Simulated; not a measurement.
# Charge state +1 of H_F in NaF (Fm-3m), part 2 of 2

Wanted: the geometry of H_F at charge +1 in NaF (Fm-3m), and the states that it brings. We take a cell of 54 host atoms with 1 F taken out and 1 H put in.

Plane-wave PAW DFT, PBEsol, HSE06 and PBE0 form with 0.526 exact exchange; relaxation and single points of a defect supercell at fixed charge in a uniform background.

So far: Set-up; Relaxing the atoms, PBEsol.

**3. Relaxing the atoms, HSE06**

Level of this step: plane-wave PAW DFT, HSE06; relaxation of all atoms of a supercell at fixed charge in a uniform background.

A change of functional changes the forces, most of all where a carrier localises, so the structure is relaxed again under HSE06.

The sampling is now the zone centre alone.

The input, qp1_M1.hrelax/input.yaml:

```yaml
crystal:
  checkpoint: "../qp1_M1.relax.run"
  host: checkpoint
total_charge: 1
basis:
  ecutwfc: 420
  xc_grid: 2
hamiltonian:
  xc: hse06
kpoints:
  mp_grid: { grid: [1, 1, 1] }
magnetization:
  spin_polarized: true
  initial_magnetization: 1
  spin_locking: { lock_magnetization: hard }
scf:
  occupations: { method: fixed }
  max_iter: 100
output:
  forces: true
  charged_corrections:
    epsilon: 1.9
    static_epsilon: 5.29
    defect_position: [0.5, 0.5, 0.5]
relax:
  f_tol: 0.03
  max_steps: 40
  escape_saddle: false
checkpoint:
  read: "../qp1_M1.relax.run"
  write: "../qp1_M1.hrelax.run"
  compress: false
  write_wavefunctions: true
  write_every: 100000
```

Launch:

```sh
> dft run input.yaml --threads 32 --pin off --max-ram 84787MiB --backend cuda --events-out ev --progress --plain --runs-dir out --max-vram 78GiB
```

Numbers of over 12 decimals in the logs are rounded to 6 here.

The log of the run:

```text
[...]
Warning: checkpoint.read: hamiltonian.xc differs: saved pbesol, current hse06; the SCF iterates under this deck's functional from the saved state
crystal.checkpoint: the structure is that of <dir>, a `relax` run, at its step 5: its result, under pbesol at a charge of 1 e; 54 atoms read, 0 with a starting moment; this deck's functional is hse06; crystal.structure_sha256 for this input is
exact exchange: scf.exx.singularity resolves to wigner_seitz, which cuts the screened interaction at the faces of the exchange supercell's Wigner-Seitz cell, so that each pair interacts once, at the shortest of its separations (the periodic images that this [...]
[...]
davidson cushion auto → on  (no smearing: the cushion is to keep the highest requested band from converging to the state above it; pin scf.eigensolver.cushion to override)
[...]
GPU FFT provider: cuFFT
GPU libraries: cuBLAS 13.8.1, cuFFT 12.4.0, cuSOLVER 12.3.2
[...]
Crystal: 54 atoms, lattice volume = 668.870 Å³
Basis set: ecut = 420 eV, 13107 PW (Γ), exchange–correlation on 144×144×144 points (8 copies of the dense FFT grid, shifted against one another)
Bands: 267, of which v1, the nominal top of the filled ones, is band 213 counted from 1 (212 counted from 0)
Symmetry: 1 space group operations
[...]
k-points: 1
[...]
Starting moments: Σ|m| = 1 μB on 54 of 54 sites; this step starts from the density that it was given
[...]
GPU buffer pool allocated for 373248 grid points (all kernels)
[...]
iter 1 solved again at ethr=1.60e-4 eV; its pass at ethr=1.00e-1 eV (dr2=6.81e-1 eV) is discarded
[...]
SCF iter   9: F=-61238.001038 eV  HF=-61238.001038 eV  |Δ(HF+E_count)|=   1.26e-7  Δρ=1.13e-6 (↑1.13e-6 ↓1.09e-6)  dr2=1.51e-8  dr2_m=1.19e-9  M=1.000 μB ∫|m|=1.034 μB  Hψ=1436
SCF 1 converged in 9 iterations: F = -61238.001038 eV  dr2 = 1.51e-8
[...]
Exchange kernel: α = 0.2500, screened, ω = 0.2079 Å⁻¹, Wigner–Seitz truncation, v(0) = 847.1960 eV·Å³, q-mesh 1×1×1, nearest image of the exchange supercell L = 9.82 Å, pair-density grid 40×40×40, without the augmentation charges, whose exchange is taken in [...]
Frozen-core exchange: fock
[...]
SCF iter   7: F=-61238.495316 eV  HF=-61238.495312 eV  |Δ(HF+E_count)|=   7.49e-6  Δρ=1.39e-5 (↑1.31e-5 ↓1.39e-5)  dr2=2.85e-6  dr2_m=3.90e-7  M=1.000 μB ∫|m|=1.030 μB  Hψ=1420
SCF 2 stopped early in 7 iterations: F = -61238.495316 eV  dr2 = 2.85e-6
  Residual-converged pass: ⟨swp⟩=3.0  Hψ=1372  notcnv=0  max |occ|·‖R‖ = 5.7e-6 eV (tolerance 6.7e-6 eV)  dr2=2.74e-6  dr2_m=3.95e-7  dr2_onsite=3.18e-7  max |Δocc| = 0.0e0
hybrid outer 1: dexx = +9.365e-2 eV, tail = 1.49e-4 eV
SCF iter   1: F=—  HF=-61238.495200 eV  |Δ(HF+E_count)|=         —  Δρ=3.07e-5 (↑2.91e-5 ↓3.07e-5)  dr2=1.12e-5  dr2_m=6.44e-8  M=1.000 μB ∫|m|=1.030 μB  Hψ=1366
[...]
SCF iter   5: F=-61238.495199 eV  HF=-61238.495199 eV  |Δ(HF+E_count)|=   6.97e-8  Δρ=1.72e-6 (↑1.41e-6 ↓1.72e-6)  dr2=2.31e-8  dr2_m=2.73e-9  M=1.000 μB ∫|m|=1.030 μB  Hψ=1239
SCF 3 converged in 5 iterations: F = -61238.495199 eV  dr2 = 2.31e-8
[...]
hybrid outer 2: dexx = +1.833e-6 eV, tail = 8.51e-8 eV, Δε = 2.01e-3 eV (about 5.09e-5 eV left of the loop's levels), ΔF = 1.15e-3 eV/Å (tail 1.96e-4)
this state was not tested for a lower state beside it, because the functional holds exact exchange (a hybrid, or Hartree-Fock), whose exchange loop this test does not read (fock_operator); [...]
relax step   1: F+E_penalty+E_count = -61238.49519948 eV  Δ(F+E_penalty+E_count) = +0.000e0 eV  max|allowed force component| = 6.603e-2 eV/Å  Δτ_max = 0.0000 Å  (21 SCF iters, accepted)
[...]
SCF iter   5: F=-61238.497543 eV  HF=-61238.497538 eV  |Δ(HF+E_count)|=   2.83e-5  Δρ=7.37e-6 (↑7.37e-6 ↓7.15e-6)  dr2=3.78e-7  dr2_m=1.03e-7  M=1.000 μB ∫|m|=1.029 μB  Hψ=1395
SCF 4 stopped early in 5 iterations: F = -61238.497543 eV  dr2 = 3.78e-7
[...]
hybrid outer 1: dexx = +1.789e-2 eV, tail = 7.74e-5 eV
SCF iter   1: F=—  HF=-61238.496850 eV  |Δ(HF+E_count)|=         —  Δρ=1.28e-5 (↑1.28e-5 ↓1.25e-5)  dr2=1.67e-6  dr2_m=1.84e-8  M=1.000 μB ∫|m|=1.029 μB  Hψ=1260
[...]
SCF iter   3: F=-61238.496851 eV  HF=-61238.496851 eV  |Δ(HF+E_count)|=   5.88e-8  Δρ=1.00e-6 (↑1.00e-6 ↓9.71e-7)  dr2=3.79e-8  dr2_m=5.66e-10  M=1.000 μB ∫|m|=1.029 μB  Hψ=1487
SCF 5 converged in 3 iterations: F = -61238.496851 eV  dr2 = 3.79e-8
[...]
relax step   2: F+E_penalty+E_count = -61238.49685027 eV  Δ(F+E_penalty+E_count) = -1.651e-3 eV  max|allowed force component| = 2.431e-2 eV/Å  Δτ_max = 0.0066 Å  (8 SCF iters, accepted)
hybrid SCF converged: 2 outer / 8 inner (+0 warm-up), last move |dexx| = 9.14e-7 eV, tail = 1.09e-7 eV
Magnetization: 1.0000 μB (213.0000 up, 212.0000 down)
Absolute magnetization: 1.0296 μB (∫|ρ↑−ρ↓|, with the PAW one-centre terms)
[...]
Per-site moments (μB) at R_I (Å): [(1.1283759330902945e-5, 0.935820), (-1.4822779767757629e-6, 0.952901), (4.746276601970895e-5, 0.952901), [... 6 left out ...]
Free energy (F): -61238.496850 eV
[...]
Internal energy: -61238.496850 eV  (E = F + TS)
E sigma→0 (E₀):  -61238.496850 eV
Fermi energy:    -0.635947 (↑ -0.638488, ↓ -0.635947) eV
[...]
--- Forces (eV/Å), atoms counted from 1 ---
  atom   1  Na    -0.00027210     0.00013340    -0.00013252
  atom   2  F      0.00026459     0.00013133     0.00031136
  [... 4 atoms left out ...]
  [... 48 more lines of this table ...]
  max |Σ_I F_I| component: 1.21e-3 eV/Å
--- Charged-cell corrections in eV (Makov–Payne, q = +1.000 e, ε = 5.290) ---
[...]
E_corr1          = +0.449495  (monopole, q²α_M/2εL)
[...]
--- Band table (eV) ---
[...]
guard bands above this table: 25 of the run's 267 bands. The solve was not asked for them (output.publish_guard_bands: true or output.eigenvalues: true publishes all)
--- Relaxed structure (2 steps of the walk, 2 accepted, 0 SCFs on fresh bases) ---
  F+E_penalty+E_count = -61238.49685027 eV   max|allowed force component| = 2.431e-2 eV/Å
  atoms:
    - { symbol: Na, position: [0.000667, -6.213985798704633e-5, -0.000353] }
    - { symbol: F, position: [0.167041, 0.166336, 0.166089] }
    [... 4 atoms left out ...]
  [... 48 more lines of this table ...]
```

Wall time 8.4 s (1 × NVIDIA GB200 with 32 threads of Arm Neoverse V2, shared host); peak memory 1.4 GiB; 26 s of CPU time.

Step by step:

| step | energy less that of the first step (eV) | largest force component (eV/Å) |
| --- | --- | --- |
| 1 | 0.0000 | 0.0660 |
| 2 | -0.0017 | 0.0243 |

The largest force component ends at 0.0243 eV/Å, within the tolerance of 0.03 eV/Å. The energy fell by 0.00 eV.

Neighbours of H28 at the end:

| atom | distance (Å) |
| --- | --- |
| Na45 | 2.512 |
| Na51 | 2.513 |
| Na33 | 2.514 |
| Na47 | 2.516 |
| Na29 | 2.517 |
| Na35 | 2.518 |
| F44 | 3.201 |
| F26 | 3.202 |
| F32 | 3.203 |
| F40 | 3.204 |
| F22 | 3.204 |
| F46 | 3.205 |
| F10 | 3.207 |
| F34 | 3.207 |
| F16 | 3.208 |
| F24 | 3.208 |

**4. Single point**

This run also reports how far each state near the gap is spread, and the spin density at the nuclei.

The input, qp1_M1.hyb/input.yaml:

```yaml
crystal:
  checkpoint: "../qp1_M1.hrelax.run"
  host: checkpoint
total_charge: 1
basis:
  ecutwfc: 420
  xc_grid: 2
hamiltonian:
  xc: hse06
kpoints:
  mp_grid: { grid: [1, 1, 1] }
magnetization:
  spin_polarized: true
  initial_magnetization: 1
  spin_locking: { lock_magnetization: hard }
scf:
  occupations: { method: fixed }
  max_iter: 100
output:
  forces: true
  charged_corrections:
    epsilon: 1.9
    static_epsilon: 5.29
    defect_position: [0.5, 0.5, 0.5]
  eigenvalues: true
  eigenstates: { localisation: true }
  efg: {}
checkpoint:
  read: "../qp1_M1.hrelax.run"
  write: "../qp1_M1.hyb.run"
  compress: false
  write_wavefunctions: false
  write_every: 100000
```

The log of the run:

```text
[...]
GPU FFT provider: cuFFT
GPU libraries: cuBLAS 13.8.1, cuFFT 12.4.0, cuSOLVER 12.3.2
[...]
Crystal: 54 atoms, lattice volume = 668.870 Å³
Basis set: ecut = 420 eV, 13107 PW (Γ), exchange–correlation on 144×144×144 points (8 copies of the dense FFT grid, shifted against one another)
Bands: 267, of which v1, the nominal top of the filled ones, is band 213 counted from 1 (212 counted from 0)
Symmetry: 1 space group operations
[...]
k-points: 1
[...]
Stability of the state it starts from, as read at its close in the collinear treatment: not read, because the functional holds exact exchange (a hybrid, or Hartree-Fock), whose exchange loop this test does not read (fock_operator); its run was given moments
[...]
GPU buffer pool allocated for 373248 grid points (all kernels)
[...]
Frozen-core exchange: fock
[...]
Free energy (F): -61238.496850 eV
[...]
Internal energy: -61238.496850 eV  (E = F + TS)
E sigma→0 (E₀):  -61238.496850 eV
Fermi energy:    -0.635941 (↑ -0.638481, ↓ -0.635941) eV
[...]
--- Forces (eV/Å), atoms counted from 1 ---
  atom   1  Na    -0.00025862     0.00013455    -0.00015151
  atom   2  F      0.00019839     0.00009833     0.00030462
  [... 4 atoms left out ...]
  [... 48 more lines of this table ...]
  max |Σ_I F_I| component: 4.04e-4 eV/Å
--- PAW observables at the nuclei: V_zz in 10²¹ V/m², potentials from the cell's mean, atoms counted from 1 ---
  [...]
--- Charged-cell corrections in eV (Makov–Payne, q = +1.000 e, ε = 1.900 of the electrons, 5.290 with the ions) ---
[...]
E_corr1          = +1.251489  (monopole, q²α_M/2εL)
  F Makov-Payne    = n/a  (the rows are of the electrons' constant alone; dft place-levels tells what screens the charge)
[...]
--- Band table (eV) ---
[...]
[key lines of the parts left out:]
Magnetization: 1.0000 μB (213.0000 up, 212.0000 down)
```

It took 7.3 s on 1 × NVIDIA GB200 with 32 threads; peak memory 1.7 GiB.

The column dr2 measures how far the density is from self-consistency, as an energy; F and HF (Harris–Foulkes) agree once it is small.

States next to the filling edge at the first k-point, on the run's own zero (eigenstates.tsv). The participation number counts the atoms that a state is spread over, of 54; bands count from 0.

| spin | band | energy (eV) | occupation | participation | largest share on | share |
| --- | --- | --- | --- | --- | --- | --- |
| down | 206 | -0.774 | 1.00 | 10.2 | F54 | 0.19 |
| down | 207 | -0.774 | 1.00 | 10.7 | F8 | 0.16 |
| down | 208 | -0.774 | 1.00 | 10.8 | F4 | 0.17 |
| down | 209 | -0.636 | 1.00 | 22.4 | F2 | 0.08 |
| down | 210 | -0.636 | 1.00 | 22.6 | F8 | 0.08 |
| down | 211 | -0.636 | 1.00 | 22.6 | F4 | 0.08 |
| down | 212 | 4.116 | 0.00 | 1.9 | H28 | 0.72 |
| down | 213 | 8.180 | 0.00 | 51.1 | H28 | 0.04 |
| down | 214 | 10.272 | 0.00 | 18.2 | H28 | 0.15 |
| down | 215 | 10.272 | 0.00 | 18.4 | H28 | 0.15 |
| down | 216 | 10.273 | 0.00 | 19.1 | H28 | 0.15 |
| up | 207 | -0.776 | 1.00 | 9.9 | F2 | 0.19 |
| up | 208 | -0.775 | 1.00 | 10.4 | F8 | 0.17 |
| up | 209 | -0.775 | 1.00 | 10.6 | F4 | 0.17 |
| up | 210 | -0.639 | 1.00 | 22.0 | F2 | 0.09 |
| up | 211 | -0.638 | 1.00 | 22.2 | F8 | 0.08 |
| up | 212 | -0.638 | 1.00 | 22.2 | F4 | 0.08 |
| up | 213 | 8.009 | 0.00 | 53.0 | Na3 | 0.02 |
| up | 214 | 9.900 | 0.00 | 10.3 | H28 | 0.26 |
| up | 215 | 9.900 | 0.00 | 10.4 | H28 | 0.26 |
| up | 216 | 9.901 | 0.00 | 10.6 | H28 | 0.26 |
| up | 217 | 10.731 | 0.00 | 28.3 | Na7 | 0.06 |

Under HSE06 at the zone centre alone, the highest filled state is spin down, spread over 23 of 54 atoms, and the lowest empty one, 4.75 eV above it, is spin down, spread over 2 of 54 atoms.

The largest moments in the atoms' spheres: H28 0.80, F44 0.00, F26 0.00, F32 0.00, F40 0.00, F22 0.00 μB.

Contact couplings A = (2/3) μ0 ge μB gN μN ρs / (2S h), for each element's most abundant magnetic isotope:

| atom | isotope | distance from the centre (Å) | contact spin density (e/Å³) | A (MHz) |
| --- | --- | --- | --- | --- |
| H28 | 1H | 0.01 | 2.21 | 1466.8 |
| F44 | 19F | 3.21 | 0.0174 | 10.8 |
| F26 | 19F | 3.21 | 0.0173 | 10.8 |
| F32 | 19F | 3.21 | 0.0173 | 10.8 |
| F40 | 19F | 3.21 | 0.0172 | 10.7 |
| F22 | 19F | 3.20 | 0.0172 | 10.7 |
| F46 | 19F | 3.21 | 0.0172 | 10.7 |
| F10 | 19F | 3.20 | 0.0171 | 10.7 |
| F34 | 19F | 3.21 | 0.0171 | 10.7 |
| F16 | 19F | 3.20 | 0.0171 | 10.6 |

**5. Single point on the relaxed structure**

The energy is taken again at one point at (¼, ¼, ¼), on the same structure.

The sampling is now one point at (¼, ¼, ¼).

qp1_M1.hybq/input.yaml, as its differences from qp1_M1.hyb/input.yaml of step 4:

```diff
@@ -10,3 +10,3 @@
 kpoints:
-  mp_grid: { grid: [1, 1, 1] }
+  mp_grid: { grid: [1, 1, 1], shift: [0.25, 0.25, 0.25] }
 magnetization:
@@ -25,7 +25,5 @@
   eigenvalues: true
-  eigenstates: { localisation: true }
-  efg: {}
 checkpoint:
   read: "../qp1_M1.hrelax.run"
-  write: "../qp1_M1.hyb.run"
+  write: "../qp1_M1.hybq.run"
   compress: false
```

The log of the run:

```text
[...]
Warning: kpoints.mp_grid.shift: disabling space-group detection — at a shift other than 0 and half a step a hybrid functional's run that is held to the crystal's symmetry can end above its lowest state, and by default nothing tells of it, so the full k-mesh [...]
[...]
GPU FFT provider: cuFFT
GPU libraries: cuBLAS 13.8.1, cuFFT 12.4.0, cuSOLVER 12.3.2
[...]
Crystal: 54 atoms, lattice volume = 668.870 Å³
Basis set: ecut = 420 eV, 13107 PW (Γ), exchange–correlation on 144×144×144 points (8 copies of the dense FFT grid, shifted against one another)
Bands: 267, of which v1, the nominal top of the filled ones, is band 213 counted from 1 (212 counted from 0)
Symmetry: 1 space group operations
k-points: 1
[...]
GPU buffer pool allocated for 373248 grid points (all kernels)
[...]
Frozen-core exchange: fock
[...]
SCF 2 converged in 7 iterations: F = -61238.546402 eV  dr2 = 2.54e-11
[...]
Magnetization: 1.0000 μB (213.0000 up, 212.0000 down)
Absolute magnetization: 1.0312 μB (∫|ρ↑−ρ↓|, with the PAW one-centre terms)
[...]
Per-site moments (μB) at R_I (Å): [(6.896103187157566e-6, 0.935820), (-2.5493571675293827e-6, 0.952901), (4.1659625464749975e-5, 0.952901), [... 6 left out ...]
Free energy (F): -61238.546402 eV
[...]
Internal energy: -61238.546402 eV  (E = F + TS)
E sigma→0 (E₀):  -61238.546402 eV
Fermi energy:    -0.655673 (↑ -0.658241, ↓ -0.655673) eV
[...]
--- Forces (eV/Å), atoms counted from 1 ---
  atom   1  Na    -0.00025899     0.00013467    -0.00015137
  atom   2  F      0.00017113     0.00007061     0.00027656
  [... 4 atoms left out ...]
  [... 48 more lines of this table ...]
  max |Σ_I F_I| component: 4.17e-4 eV/Å
[...]
E_corr1          = +1.251489  (monopole, q²α_M/2εL)
[...]
--- Band table (eV) ---
[...]
```

Run time: 8.2 s. Hardware: 1 × NVIDIA GB200 with 32 threads; peak memory 1.9 GiB; 21 s of CPU time.

Under HSE06 at one point at (¼, ¼, ¼) the largest force component on this structure is 0.02 eV/Å. Filled and empty levels lie 4.75 eV apart.

The largest moments in the atoms' spheres: H28 0.80, F26 0.01, F22 0.01, F46 0.01, F10 0.01, F34 0.01 μB.

**6. Single point, PBE0 form with 0.526 exact exchange**

PBE0 form with 0.526 exact exchange on the same structure is run to see how far the result rests on the functional; the sampling changes too, to the zone centre alone, so differences hold both changes.

The sampling is now the zone centre alone.

qp1_M1.hyb2/input.yaml, as its differences from qp1_M1.hybq/input.yaml of step 5:

```diff
@@ -8,5 +8,5 @@
 hamiltonian:
-  xc: hse06
+  xc: { preset: pbe0, exx: 0.526 }
 kpoints:
-  mp_grid: { grid: [1, 1, 1], shift: [0.25, 0.25, 0.25] }
+  mp_grid: { grid: [1, 1, 1] }
 magnetization:
@@ -27,3 +27,3 @@
   read: "../qp1_M1.hrelax.run"
-  write: "../qp1_M1.hybq.run"
+  write: "../qp1_M1.hyb2.run"
   compress: false
```

The log of the run:

```text
[...]
Warning: checkpoint.read: hamiltonian.xc differs: saved hse06, current {"exchange":"pbe","correlation":"pbe","exx":{"coeff":0.526,"omega":null}}; the SCF iterates under this deck's functional from the saved state
Warning: checkpoint.read: where the exact-exchange loop starts from the saved orbitals it accepts no state on its first cycle, because this run solves another Hamiltonian than the state is shown to have been converged in: a small first step does not show that [...]
[...]
GPU FFT provider: cuFFT
GPU libraries: cuBLAS 13.8.1, cuFFT 12.4.0, cuSOLVER 12.3.2
[...]
Crystal: 54 atoms, lattice volume = 668.870 Å³
Basis set: ecut = 420 eV, 13107 PW (Γ), exchange–correlation on 144×144×144 points (8 copies of the dense FFT grid, shifted against one another)
Bands: 267, of which v1, the nominal top of the filled ones, is band 213 counted from 1 (212 counted from 0)
Symmetry: 1 space group operations
[...]
SCF 3 converged in 5 iterations: F = -61255.568940 eV  dr2 = 4.96e-11
[...]
Magnetization: 1.0000 μB (213.0000 up, 212.0000 down)
Absolute magnetization: 1.0242 μB (∫|ρ↑−ρ↓|, with the PAW one-centre terms)
[...]
Per-site moments (μB) at R_I (Å): [(5.478665109011894e-6, 0.935820), (-4.484104261325965e-6, 0.952901), (2.303311899791881e-5, 0.952901), [... 6 left out ...]
Free energy (F): -61255.568940 eV
[...]
Internal energy: -61255.568940 eV  (E = F + TS)
E sigma→0 (E₀):  -61255.568940 eV
Fermi energy:    -3.440501 (↑ -3.443245, ↓ -3.440501) eV
[...]
--- Forces (eV/Å), atoms counted from 1 ---
  atom   1  Na    -0.00018433     0.00014316    -0.00020832
  atom   2  F     -0.00024425    -0.00030615    -0.00008920
  [... 4 atoms left out ...]
  [... 48 more lines of this table ...]
  max |Σ_I F_I| component: 7.04e-5 eV/Å
[...]
E_corr1          = +1.251489  (monopole, q²α_M/2εL)
[...]
--- Band table (eV) ---
[...]
```

It took 8.1 s on 1 × NVIDIA GB200 with 32 threads; peak memory 1.7 GiB.

Under PBE0 form with 0.526 exact exchange at the zone centre alone the largest force component on this structure is 0.10 eV/Å, so it isn't at rest in these settings. Filled and empty levels lie 8.72 eV apart, against 4.75 eV under HSE06 at the same k-points.

The largest moments in the atoms' spheres: H28 0.81, F44 0.00, F26 0.00, F32 0.00, F40 0.00, F22 0.00 μB.

From the caveats of place-levels on the PBE0 form with 0.526 exact exchange run of this state at the zone centre alone, each cut to its opening words:

- charge +1 (1 μB): how wide its charge is, is not read beside other atoms or cores, and a band state would take no correction
- charge +1 (1 μB): its only k-point is the zone centre, where a defect's energies can be off by tenths of an eV or more
- charge +1 (1 μB): its alignment with the host at atomic sites is doubtful: the cell is too small to show whether the defect's potential has decayed: take a larger one
- charge +1 (1 μB): flagged: stability check not made

**7. Summary of results**

* charge: +1
* total moment: 1.00 μB, locked in the input
* energy gained in the first finished relaxation of this state as set up: 1.16 eV, from the randomly displaced start
* largest displacement from the ideal sites (HSE06): 0.20 Å, counted against the far atoms
* neighbours of H28 (HSE06): Na 2.51, Na 2.51, Na 2.51, Na 2.52, Na 2.52, Na 2.52 Å
* correction by place-levels, image charge and alignment (PBE0 form with 0.526 exact exchange): 0.38 eV
* move of H28 off its site: 0.00 Å
* highest filled state at the first k-point: spin down, spread over 23 of 54 atoms
* lowest empty state at the first k-point: 4.75 eV above it, spin down, spread over 2 of 54 atoms
* largest moment in an atom's sphere: 0.80 μB on H28, 0.0 Å from the centre
* largest contact hyperfine coupling: 1467 MHz (1H, H28)
* largest moment in an atom's sphere: 0.80 μB on H28, 0.0 Å from the centre
* largest moment in an atom's sphere: 0.81 μB on H28, 0.0 Å from the centre

At charge +1 the cell relaxes by 1.16 eV from its start (a figure that depends in part on that start) in its first finished relaxation; after the last one (HSE06) atoms stand up to 0.20 Å from the ideal sites; at the first k-point the highest filled state is spread over 23 of 54 atoms and the lowest empty one lies 4.75 eV above it. place-levels (PBE0 form with 0.526 exact exchange) holds charge +1 at 1 μB, and puts (+1/0) at 5.32 eV above the valence top, with a gap of 12.63 eV. The energy fell by 1.165 eV from the randomly displaced start; against the sites as typed, Na45 ends farthest off, by 0.20 Å, once the mean shift is taken out. Under HSE06, first to last step the energy falls by 0.002 eV; the largest move, 0.007 Å, is that of Na29 and 1 other atom alike. What this leaves open: sampling at the zone centre alone can move energies of charged and open-shell states by tenths of an eV or more in cells of this size; the structures are those of HSE06; force components of up to 0.10 eV/Å remain in a run at the final settings.

[Logs are printed without paths, hosts, clocks, repeated set-up lines and the standing remarks that a program may print on its own settings, such as how far it seeks lower states.]

[Hosts, paths, dates, database ids (printed as entryN), source tags and the programs' standing remarks are cut or masked in the printed files.]

[A defect's name tells the site on which it was built; relaxed atoms can leave that site.]

[For some hosts the program warned that the k-mesh of the response run may be too coarse for force constants and the static dielectric constant; such warnings are not shown here.]
